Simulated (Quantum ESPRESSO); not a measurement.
**C (Diamond): band edges against volume**

How do the gap and the masses of C (Diamond) follow its volume? The cell was relaxed beforehand at this level; its volume lies 1.1 % under that of the starting entry.

Main program and level: Quantum ESPRESSO 7.5; DFT PBEsol, scalar-relativistic, plane waves, GBRV ultrasoft pseudopotentials.

This is a report of a sequence of runs, with most program output left out.

### 1. The structure

It takes space group Fd-3m (No. 227, cubic). The conventional cell has a = 3.554 Å, b = 3.554 Å, c = 3.554 Å, α = 90.00°, β = 90.00°, γ = 90.00°. Nearest to C lie 4 C at 1.54 Å.

### 2. Ground state

The ground state of the cell from which the strained cells are made.

scf.in

```
 &control
    calculation='scf',
    prefix='x',
    outdir='./tmp',
    pseudo_dir='./pseudo',
    tprnfor=.true.,
    tstress=.true.,
 /
 &system
    ibrav=0,
    nat=2,
    ntyp=1,
    ecutwfc=45.0,
    ecutrho=270.0,
    occupations='fixed',
    nbnd=6,
 /
 &electrons
    conv_thr=1.0d-12,
    mixing_beta=0.7,
    electron_maxstep=100,
 /
ATOMIC_SPECIES
 C      12.0110  C.upf
CELL_PARAMETERS angstrom
     0.000000000    1.777049355    1.777049355
     1.777049355    0.000000000    1.777049355
     1.777049355    1.777049355    0.000000000
ATOMIC_POSITIONS crystal
 C      0.500000000   0.500000000   0.500000000
 C      0.750000000   0.750000000   0.750000000
K_POINTS automatic
 8 8 8 0 0 0
```

The run is started by

```console
$ OMP_NUM_THREADS=1 mpirun -n 3 pw.x -nk 3 -in scf.in > scf.out
```

Wall time 3.1 s (3 MPI ranks of Intel Xeon at 2.80GHz (Skylake/Cascade Lake), shared host); peak memory 0.08 GiB; 7.7 s of CPU time.

A gap read on the k-mesh alone can miss the band edges.

Numbers from this step:

| Property | Result |
| --- | --- |
| free energy | -312.2171 eV |
| energy per atom | -156.1085 eV |
| volume per atom | 5.612 Å³ |
| pressure | 0.031 GPa |
| gap on the ground-state mesh | 4.037 eV |

At this level the gap is 4.04 eV on the k-mesh of the self-consistent run, which can miss the band edges.

### 3. Cell, V/V0 = 1

The unstrained member of the series.

Edit scf.in of step 2 so:

```diff
@@ -14,7 +14,8 @@
     ecutrho=270.0,
-    occupations='fixed',
-    nbnd=6,
+    occupations='smearing',
+    smearing='gaussian',
+    degauss=0.001,
  /
  &electrons
-    conv_thr=1.0d-12,
+    conv_thr=1.0d-10,
     mixing_beta=0.7,
```

Elapsed: 3 s, on 3 MPI ranks; peak memory 0.08 GiB; 7.3 s of CPU time.

The pressure is 0.03 GPa.

The run ends at a pressure of 0.03 GPa.

### 4. Band edges, V/V0 = 1

The curvature is taken from levels at small steps around each extremum, in 13 directions and at two step lengths.

bands.in

```
 &control
  verbosity = 'high'
    calculation='bands',
    prefix='x',
    outdir='./tmp',
    pseudo_dir='./pseudo',
 /
 &system
  nbnd = 12
    ibrav=0,
    nat=2,
    ntyp=1,
    ecutwfc=45.0,
    ecutrho=270.0,
    occupations='smearing',
    smearing='gaussian',
    degauss=0.001,
 /
 &electrons
  diago_full_acc = .true.
  diago_thr_init = 1.0d-9
    conv_thr=1.0d-10,
    mixing_beta=0.7,
    electron_maxstep=100,
 /
ATOMIC_SPECIES
 C      12.0110  C.upf
CELL_PARAMETERS angstrom
     0.000000000    1.777049355    1.777049355
     1.777049355    0.000000000    1.777049355
     1.777049355    1.777049355    0.000000000
ATOMIC_POSITIONS crystal
 C      0.500000000   0.500000000   0.500000000
 C      0.750000000   0.750000000   0.750000000
K_POINTS crystal
 106
   0.000000000  0.367315794  0.367315794 1
   0.000000000  0.378628841  0.378628841 1
   0.011313048  0.367315794  0.378628841 1
   0.011313048  0.378628841  0.367315794 1
   0.007999533  0.375315327  0.383314859 1
  -0.007999533  0.375315327  0.367315794 1
   0.007999533  0.383314859  0.375315327 1
  -0.007999533  0.367315794  0.375315327 1
      [... 98 more points cut here ...]
```

The run is started by

```console
$ OMP_NUM_THREADS=1 mpirun -n 3 pw.x -nk 3 -in bands.in > bands.out
```

Wall time 4.7 s (3 MPI ranks); peak memory 0.08 GiB.

Principal masses from central differences at 0.008 and 0.03 1/Å; none where several bands meet, where no mass tensor could be fitted or where the gap at the point is too small for a parabola; 0.04 and 0.08 1/Å away from Γ, extrapolated to zero step, since the plane-wave count jumps with k. Band extrema:

```
      band     point  k1      k2      k3  valleys in the zone  degeneracy  E - E_VBM (eV)  direct gap there (eV)  m1 (m_e)  m2 (m_e)  m3 (m_e)  DOS mass of one valley (m_e)  conductivity mass (m_e)  non-parabolicity (1/eV)
conduction  Γ-X 0.73   0  0.3673  0.3673                    6           1           4.035                  9.799     0.286     0.286      1.62                          0.51                    0.394                        -
   valence         Γ   0       0       0                    1           3               0                  5.568         -         -         -                             -                        -                        -
```

The gap is 4.035 eV.

### 5. Cell, V/V0 = 0.98

The volume is imposed; shape and ions relax where symmetry leaves them free.

The cell differs from the one that the last finished run ended in (a 2.513 → 2.496 Å, b 2.513 → 2.496 Å, c 2.513 → 2.496 Å).

Edit scf.in of step 3 so:

```diff
@@ -26,5 +26,5 @@
 CELL_PARAMETERS angstrom
-     0.000000000    1.777049355    1.777049355
-     1.777049355    0.000000000    1.777049355
-     1.777049355    1.777049355    0.000000000
+     0.000000000    1.765122490    1.765122490
+     1.765122490    0.000000000    1.765122490
+     1.765122490    1.765122490    0.000000000
 ATOMIC_POSITIONS crystal
```

The run is started by

```console
$ OMP_NUM_THREADS=1 mpirun -n 3 pw.x -nk 3 -in scf.in > scf.out
```

Wall time 2.7 s (3 MPI ranks); peak memory 0.16 GiB; 7.2 s of CPU time.

The pressure is 9.45 GPa.

The run ends at a pressure of 9.45 GPa.

### 6. Band edges, V/V0 = 0.98

bands.in

```
 &control
  verbosity = 'high'
    calculation='bands',
    prefix='x',
    outdir='./tmp',
    pseudo_dir='./pseudo',
 /
 &system
  nbnd = 12
    ibrav=0,
    nat=2,
    ntyp=1,
    ecutwfc=45.0,
    ecutrho=270.0,
    occupations='smearing',
    smearing='gaussian',
    degauss=0.001,
 /
 &electrons
  diago_full_acc = .true.
  diago_thr_init = 1.0d-9
    conv_thr=1.0d-10,
    mixing_beta=0.7,
    electron_maxstep=100,
 /
ATOMIC_SPECIES
 C      12.0110  C.upf
CELL_PARAMETERS angstrom
     0.000000000    1.765122490    1.765122490
     1.765122490    0.000000000    1.765122490
     1.765122490    1.765122490    0.000000000
ATOMIC_POSITIONS crystal
 C      0.500000000   0.500000000   0.500000000
 C      0.750000000   0.750000000   0.750000000
K_POINTS crystal
 106
   0.000000000  0.367938131  0.367938131 1
   0.000000000  0.379175250  0.379175250 1
   0.011237119  0.367938131  0.379175250 1
   0.011237119  0.379175250  0.367938131 1
   0.007945843  0.375883974  0.383829817 1
  -0.007945843  0.375883974  0.367938131 1
   0.007945843  0.383829817  0.375883974 1
  -0.007945843  0.367938131  0.375883974 1
      [... 98 more points cut here ...]
```

The run is started by

```console
$ OMP_NUM_THREADS=1 mpirun -n 3 pw.x -nk 3 -in bands.in > bands.out
```

Wall time 4.5 s (3 MPI ranks); peak memory 0.16 GiB; 13 s of CPU time.

Principal masses from central differences at 0.008 and 0.03 1/Å; none where several bands meet, where no mass tensor could be fitted or where the gap at the point is too small for a parabola; 0.04 and 0.08 1/Å away from Γ, extrapolated to zero step, since the plane-wave count jumps with k. Band extrema:

```
      band     point  k1      k2      k3  valleys in the zone  degeneracy  E - E_VBM (eV)  direct gap there (eV)  m1 (m_e)  m2 (m_e)  m3 (m_e)  DOS mass of one valley (m_e)  conductivity mass (m_e)  non-parabolicity (1/eV)
conduction  Γ-X 0.74   0  0.3679  0.3679                    6           1            4.08                  9.964     0.286     0.286      1.64                         0.511                    0.394                        -
   valence         Γ   0       0       0                    1           3               0                  5.623         -         -         -                             -                        -                        -
```

The gap is 4.080 eV, +45 meV against the first member of the series.

### 7. Cell, V/V0 = 1.02

The cell differs from the one that the last finished run ended in (a 2.496 → 2.530 Å, b 2.496 → 2.530 Å, c 2.496 → 2.530 Å).

Edit scf.in of step 5 so:

```diff
@@ -26,5 +26,5 @@
 CELL_PARAMETERS angstrom
-     0.000000000    1.765122490    1.765122490
-     1.765122490    0.000000000    1.765122490
-     1.765122490    1.765122490    0.000000000
+     0.000000000    1.788818237    1.788818237
+     1.788818237    0.000000000    1.788818237
+     1.788818237    1.788818237    0.000000000
 ATOMIC_POSITIONS crystal
```

The run is started by

```console
$ OMP_NUM_THREADS=1 mpirun -n 3 pw.x -nk 3 -in scf.in > scf.out
```

It took 2.8 s on 3 MPI ranks; peak memory 0.16 GiB; 7.4 s of CPU time.

The pressure is -8.56 GPa.

The run ends at a pressure of -8.56 GPa.

### 8. Band edges, V/V0 = 1.02

bands.in

```
 &control
  verbosity = 'high'
    calculation='bands',
    prefix='x',
    outdir='./tmp',
    pseudo_dir='./pseudo',
 /
 &system
  nbnd = 12
    ibrav=0,
    nat=2,
    ntyp=1,
    ecutwfc=45.0,
    ecutrho=270.0,
    occupations='smearing',
    smearing='gaussian',
    degauss=0.001,
 /
 &electrons
  diago_full_acc = .true.
  diago_thr_init = 1.0d-9
    conv_thr=1.0d-10,
    mixing_beta=0.7,
    electron_maxstep=100,
 /
ATOMIC_SPECIES
 C      12.0110  C.upf
CELL_PARAMETERS angstrom
     0.000000000    1.788818237    1.788818237
     1.788818237    0.000000000    1.788818237
     1.788818237    1.788818237    0.000000000
ATOMIC_POSITIONS crystal
 C      0.500000000   0.500000000   0.500000000
 C      0.750000000   0.750000000   0.750000000
K_POINTS crystal
 106
   0.000000000  0.366517971  0.366517971 1
   0.000000000  0.377905941  0.377905941 1
   0.011387971  0.366517971  0.377905941 1
   0.011387971  0.377905941  0.366517971 1
   0.008052511  0.374570482  0.382622993 1
  -0.008052511  0.374570482  0.366517971 1
   0.008052511  0.382622993  0.374570482 1
  -0.008052511  0.366517971  0.374570482 1
      [... 98 more points cut here ...]
```

The run is started by

```console
$ OMP_NUM_THREADS=1 mpirun -n 3 pw.x -nk 3 -in bands.in > bands.out
```

It took 4.5 s on 3 MPI ranks; peak memory 0.16 GiB.

Principal masses from central differences at 0.008 and 0.03 1/Å; none where several bands meet, where no mass tensor could be fitted or where the gap at the point is too small for a parabola; 0.04 and 0.08 1/Å away from Γ, extrapolated to zero step, since the plane-wave count jumps with k. Band extrema:

```
      band     point  k1      k2      k3  valleys in the zone  degeneracy  E - E_VBM (eV)  direct gap there (eV)  m1 (m_e)  m2 (m_e)  m3 (m_e)  DOS mass of one valley (m_e)  conductivity mass (m_e)  non-parabolicity (1/eV)
conduction  Γ-X 0.73   0  0.3665  0.3665                    6           1           3.991                  9.638     0.286     0.286      1.62                          0.51                    0.395                        -
   valence         Γ   0       0       0                    1           3               0                  5.514         -         -         -                             -                        -                        -
```

The gap is 3.991 eV, -44 meV against the first member of the series.

### 9. Cell, V/V0 = 0.96

The cell differs from the one that the last finished run ended in (a 2.530 → 2.479 Å, b 2.530 → 2.479 Å, c 2.530 → 2.479 Å).

Edit scf.in of step 7 so:

```diff
@@ -26,5 +26,5 @@
 CELL_PARAMETERS angstrom
-     0.000000000    1.788818237    1.788818237
-     1.788818237    0.000000000    1.788818237
-     1.788818237    1.788818237    0.000000000
+     0.000000000    1.753032230    1.753032230
+     1.753032230    0.000000000    1.753032230
+     1.753032230    1.753032230    0.000000000
 ATOMIC_POSITIONS crystal
```

The run is started by

```console
$ OMP_NUM_THREADS=1 mpirun -n 3 pw.x -nk 3 -in scf.in > scf.out
```

The job ended after 2.7 s (3 MPI ranks; peak memory 0.16 GiB; 7.2 s of CPU time).

The pressure is 19.78 GPa.

The run ends at a pressure of 19.78 GPa.

### 10. Band edges, V/V0 = 0.96

bands.in

```
 &control
  verbosity = 'high'
    calculation='bands',
    prefix='x',
    outdir='./tmp',
    pseudo_dir='./pseudo',
 /
 &system
  nbnd = 12
    ibrav=0,
    nat=2,
    ntyp=1,
    ecutwfc=45.0,
    ecutrho=270.0,
    occupations='smearing',
    smearing='gaussian',
    degauss=0.001,
 /
 &electrons
  diago_full_acc = .true.
  diago_thr_init = 1.0d-9
    conv_thr=1.0d-10,
    mixing_beta=0.7,
    electron_maxstep=100,
 /
ATOMIC_SPECIES
 C      12.0110  C.upf
CELL_PARAMETERS angstrom
     0.000000000    1.753032230    1.753032230
     1.753032230    0.000000000    1.753032230
     1.753032230    1.753032230    0.000000000
ATOMIC_POSITIONS crystal
 C      0.500000000   0.500000000   0.500000000
 C      0.750000000   0.750000000   0.750000000
K_POINTS crystal
 106
   0.000000000  0.368743455  0.368743455 1
   0.000000000  0.379903605  0.379903605 1
   0.011160150  0.368743455  0.379903605 1
   0.011160150  0.379903605  0.368743455 1
   0.007891418  0.376634873  0.384526290 1
  -0.007891418  0.376634873  0.368743455 1
   0.007891418  0.384526290  0.376634873 1
  -0.007891418  0.368743455  0.376634873 1
      [... 98 more points cut here ...]
```

The run is started by

```console
$ OMP_NUM_THREADS=1 mpirun -n 3 pw.x -nk 3 -in bands.in > bands.out
```

Wall time 3.9 s (3 MPI ranks); peak memory 0.16 GiB; 11 s of CPU time.

Principal masses from central differences at 0.008 and 0.03 1/Å; none where several bands meet, where no mass tensor could be fitted or where the gap at the point is too small for a parabola; 0.04 and 0.08 1/Å away from Γ, extrapolated to zero step, since the plane-wave count jumps with k. Band extrema:

```
      band     point  k1      k2      k3  valleys in the zone  degeneracy  E - E_VBM (eV)  direct gap there (eV)  m1 (m_e)  m2 (m_e)  m3 (m_e)  DOS mass of one valley (m_e)  conductivity mass (m_e)  non-parabolicity (1/eV)
conduction  Γ-X 0.74   0  0.3687  0.3687                    6           1           4.128                  10.14     0.286     0.286      1.66                         0.514                    0.395                        -
   valence         Γ   0       0       0                    1           3               0                   5.68         -         -         -                             -                        -                        -
```

The gap is 4.128 eV, +93 meV against the first member of the series.

### 11. Cell, V/V0 = 1.04

The cell differs from the one that the last finished run ended in (a 2.479 → 2.546 Å, b 2.479 → 2.546 Å, c 2.479 → 2.546 Å).

Edit scf.in of step 9 so:

```diff
@@ -26,5 +26,5 @@
 CELL_PARAMETERS angstrom
-     0.000000000    1.753032230    1.753032230
-     1.753032230    0.000000000    1.753032230
-     1.753032230    1.753032230    0.000000000
+     0.000000000    1.800434265    1.800434265
+     1.800434265    0.000000000    1.800434265
+     1.800434265    1.800434265    0.000000000
 ATOMIC_POSITIONS crystal
```

The run is started by

```console
$ OMP_NUM_THREADS=1 mpirun -n 3 pw.x -nk 3 -in scf.in > scf.out
```

It took 2.8 s on 3 MPI ranks; peak memory 0.16 GiB.

The pressure is -16.38 GPa.

The run ends at a pressure of -16.38 GPa.

### 12. Band edges, V/V0 = 1.04

bands.in

```
 &control
  verbosity = 'high'
    calculation='bands',
    prefix='x',
    outdir='./tmp',
    pseudo_dir='./pseudo',
 /
 &system
  nbnd = 12
    ibrav=0,
    nat=2,
    ntyp=1,
    ecutwfc=45.0,
    ecutrho=270.0,
    occupations='smearing',
    smearing='gaussian',
    degauss=0.001,
 /
 &electrons
  diago_full_acc = .true.
  diago_thr_init = 1.0d-9
    conv_thr=1.0d-10,
    mixing_beta=0.7,
    electron_maxstep=100,
 /
ATOMIC_SPECIES
 C      12.0110  C.upf
CELL_PARAMETERS angstrom
     0.000000000    1.800434265    1.800434265
     1.800434265    0.000000000    1.800434265
     1.800434265    1.800434265    0.000000000
ATOMIC_POSITIONS crystal
 C      0.500000000   0.500000000   0.500000000
 C      0.750000000   0.750000000   0.750000000
K_POINTS crystal
 106
   0.000000000  0.365875153  0.365875153 1
   0.000000000  0.377337074  0.377337074 1
   0.011461921  0.365875153  0.377337074 1
   0.011461921  0.377337074  0.365875153 1
   0.008104802  0.373979955  0.382084757 1
  -0.008104802  0.373979955  0.365875153 1
   0.008104802  0.382084757  0.373979955 1
  -0.008104802  0.365875153  0.373979955 1
      [... 98 more points cut here ...]
```

The run is started by

```console
$ OMP_NUM_THREADS=1 mpirun -n 3 pw.x -nk 3 -in bands.in > bands.out
```

The job ended after 4.9 s (3 MPI ranks; peak memory 0.16 GiB; 13 s of CPU time).

Principal masses from central differences at 0.008 and 0.03 1/Å; none where several bands meet, where no mass tensor could be fitted or where the gap at the point is too small for a parabola; 0.04 and 0.08 1/Å away from Γ, extrapolated to zero step, since the plane-wave count jumps with k. Band extrema:

```
      band     point  k1      k2      k3  valleys in the zone  degeneracy  E - E_VBM (eV)  direct gap there (eV)  m1 (m_e)  m2 (m_e)  m3 (m_e)  DOS mass of one valley (m_e)  conductivity mass (m_e)  non-parabolicity (1/eV)
conduction  Γ-X 0.73   0  0.3659  0.3659                    6           1           3.948                  9.484     0.287     0.287      1.62                          0.51                    0.395                        -
   valence         Γ   0       0       0                    1           3               0                  5.462         -         -         -                             -                        -                        -
```

The gap is 3.948 eV, -87 meV against the first member of the series.

### 13. Cell, V/V0 = 0.94

The cell differs from the one that the last finished run ended in (a 2.546 → 2.462 Å, b 2.546 → 2.462 Å, c 2.546 → 2.462 Å).

Edit scf.in of step 11 so:

```diff
@@ -26,5 +26,5 @@
 CELL_PARAMETERS angstrom
-     0.000000000    1.800434265    1.800434265
-     1.800434265    0.000000000    1.800434265
-     1.800434265    1.800434265    0.000000000
+     0.000000000    1.740772863    1.740772863
+     1.740772863    0.000000000    1.740772863
+     1.740772863    1.740772863    0.000000000
 ATOMIC_POSITIONS crystal
```

The run is started by

```console
$ OMP_NUM_THREADS=1 mpirun -n 3 pw.x -nk 3 -in scf.in > scf.out
```

Wall time 3.8 s (3 MPI ranks); peak memory 0.16 GiB; 8 s of CPU time.

The pressure is 31.14 GPa.

The run ends at a pressure of 31.14 GPa.

### 14. Band edges, V/V0 = 0.94

bands.in

```
 &control
  verbosity = 'high'
    calculation='bands',
    prefix='x',
    outdir='./tmp',
    pseudo_dir='./pseudo',
 /
 &system
  nbnd = 12
    ibrav=0,
    nat=2,
    ntyp=1,
    ecutwfc=45.0,
    ecutrho=270.0,
    occupations='smearing',
    smearing='gaussian',
    degauss=0.001,
 /
 &electrons
  diago_full_acc = .true.
  diago_thr_init = 1.0d-9
    conv_thr=1.0d-10,
    mixing_beta=0.7,
    electron_maxstep=100,
 /
ATOMIC_SPECIES
 C      12.0110  C.upf
CELL_PARAMETERS angstrom
     0.000000000    1.740772863    1.740772863
     1.740772863    0.000000000    1.740772863
     1.740772863    1.740772863    0.000000000
ATOMIC_POSITIONS crystal
 C      0.500000000   0.500000000   0.500000000
 C      0.750000000   0.750000000   0.750000000
K_POINTS crystal
 106
   0.000000000  0.369641058  0.369641058 1
   0.000000000  0.380723162  0.380723162 1
   0.011082104  0.369641058  0.380723162 1
   0.011082104  0.380723162  0.369641058 1
   0.007836231  0.377477289  0.385313520 1
  -0.007836231  0.377477289  0.369641058 1
   0.007836231  0.385313520  0.377477289 1
  -0.007836231  0.369641058  0.377477289 1
      [... 98 more points cut here ...]
```

The run is started by

```console
$ OMP_NUM_THREADS=1 mpirun -n 3 pw.x -nk 3 -in bands.in > bands.out
```

Elapsed: 3.5 s, on 3 MPI ranks; peak memory 0.16 GiB.

Principal masses from central differences at 0.008 and 0.03 1/Å; none where several bands meet, where no mass tensor could be fitted or where the gap at the point is too small for a parabola; 0.04 and 0.08 1/Å away from Γ, extrapolated to zero step, since the plane-wave count jumps with k. Band extrema:

```
      band     point  k1      k2      k3  valleys in the zone  degeneracy  E - E_VBM (eV)  direct gap there (eV)  m1 (m_e)  m2 (m_e)  m3 (m_e)  DOS mass of one valley (m_e)  conductivity mass (m_e)  non-parabolicity (1/eV)
conduction  Γ-X 0.74   0  0.3696  0.3696                    6           1           4.177                  10.32     0.286     0.286      1.67                         0.514                    0.395                        -
   valence         Γ   0       0       0                    1           3               0                  5.737         -         -         -                             -                        -                        -
```

The gap is 4.177 eV, +142 meV against the first member of the series.

(Part 1 of 2 ends here.)

[Launcher and loader lines and one remark on files are left out of these logs.]

[Logs are printed without paths, hosts, clocks, repeated set-up lines and the standing remarks that a program may print on its own settings, such as how far it seeks lower states.]

[Hosts, paths, dates, database ids (printed as entryN), source tags and the programs' standing remarks are cut or masked in the printed files.]
